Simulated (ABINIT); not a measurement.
Two runs on K2S (Fm-3m).

```cif
data_structure
_symmetry_space_group_name_H-M 'P 1'
_symmetry_Int_Tables_number 1
_cell_length_a 5.2262
_cell_length_b 5.2262
_cell_length_c 5.2262
_cell_angle_alpha 60.000
_cell_angle_beta 60.000
_cell_angle_gamma 60.000
_cell_volume 100.94
loop_
_atom_site_label
_atom_site_type_symbol
_atom_site_fract_x
_atom_site_fract_y
_atom_site_fract_z
_atom_site_occupancy
K1 K 0.25000 0.25000 0.25000 1
K2 K 0.75000 0.75000 0.75000 1
S3 S 0.00000 0.00000 0.00000 1
```

The cell and positions come from the Crystallography Open Database and are kept as given unless a step says otherwise.

The first (ABINIT, G0W0 on PBE, norm-conserving files, 2×2×2 mesh, 78 bands, screening to 106.1 eV, Godby-Needs plasmon pole) moved the gap on the mesh from 2.40 eV to 3.72 eV.

Question: What gap does the second give (ABINIT, evGW0 on PBE, norm-conserving files, 2×2×2 mesh, 78 bands, screening to 106.1 eV, Godby-Needs plasmon pole, carried to self-consistency)?

3.93 eV, that is +0.21 eV from the first. Updating the levels in G widens the gap a little.

The 2×2×2 mesh is coarse for this cell, which bears on the long-range parts of exchange and screening.

Wall times in the study that this comes from, which may hold more runs than are used here (ABINIT, PBE, K2S, 3 atoms, cutoff 33 Ha), all on 4 MPI ranks of Arm Neoverse V1, shared host:

| run | k-mesh | bands | screening cutoff | frequencies | runs | wall time |
| --- | --- | --- | --- | --- | --- | --- |
| SCF | 6×6×6 | – | – | – | 1 | 24 s |
| states at fixed density | 2×2×2 | 84 | – | – | 1 | 18 s |
| screening | 2×2×2 | 78 | 3.9 Ha | plasmon pole | 1 | 6.5 s |
| G0W0 self-energy | 2×2×2 | 78 | 3.9 Ha | plasmon pole | 1 | 5.8 s |
| evGW0 self-energy, one cycle | 2×2×2 | 78 | 3.9 Ha | plasmon pole | 3 | 12 s each |

Each time is that of one step. Some steps read the files of earlier runs, which need not all be listed here.

[Paths, hosts, dates, memory and timing lines, banners, echoed tables and standing remarks are left out of the program output.]

[Logs are printed without paths, hosts, clocks, repeated set-up lines and the standing remarks that a program may print on its own settings, such as how far it seeks lower states.]

[Runs of the session that timed out or met a known fault of the program may be left out.]

[Hosts, paths, dates, database ids (printed as entryN), source tags and the programs' standing remarks are cut or masked in the printed files.]

[G0W0 gaps are taken among the corrected bands and points alone; a level outside them can change the order at an edge.]

[Where the unnamed code stands beside ABINIT at settings called matched, ABINIT's density can come from a denser mesh and the files from another edition; pairs whose starting gaps differed by over 0.03 eV were left out, so agreement reads better than it is.]
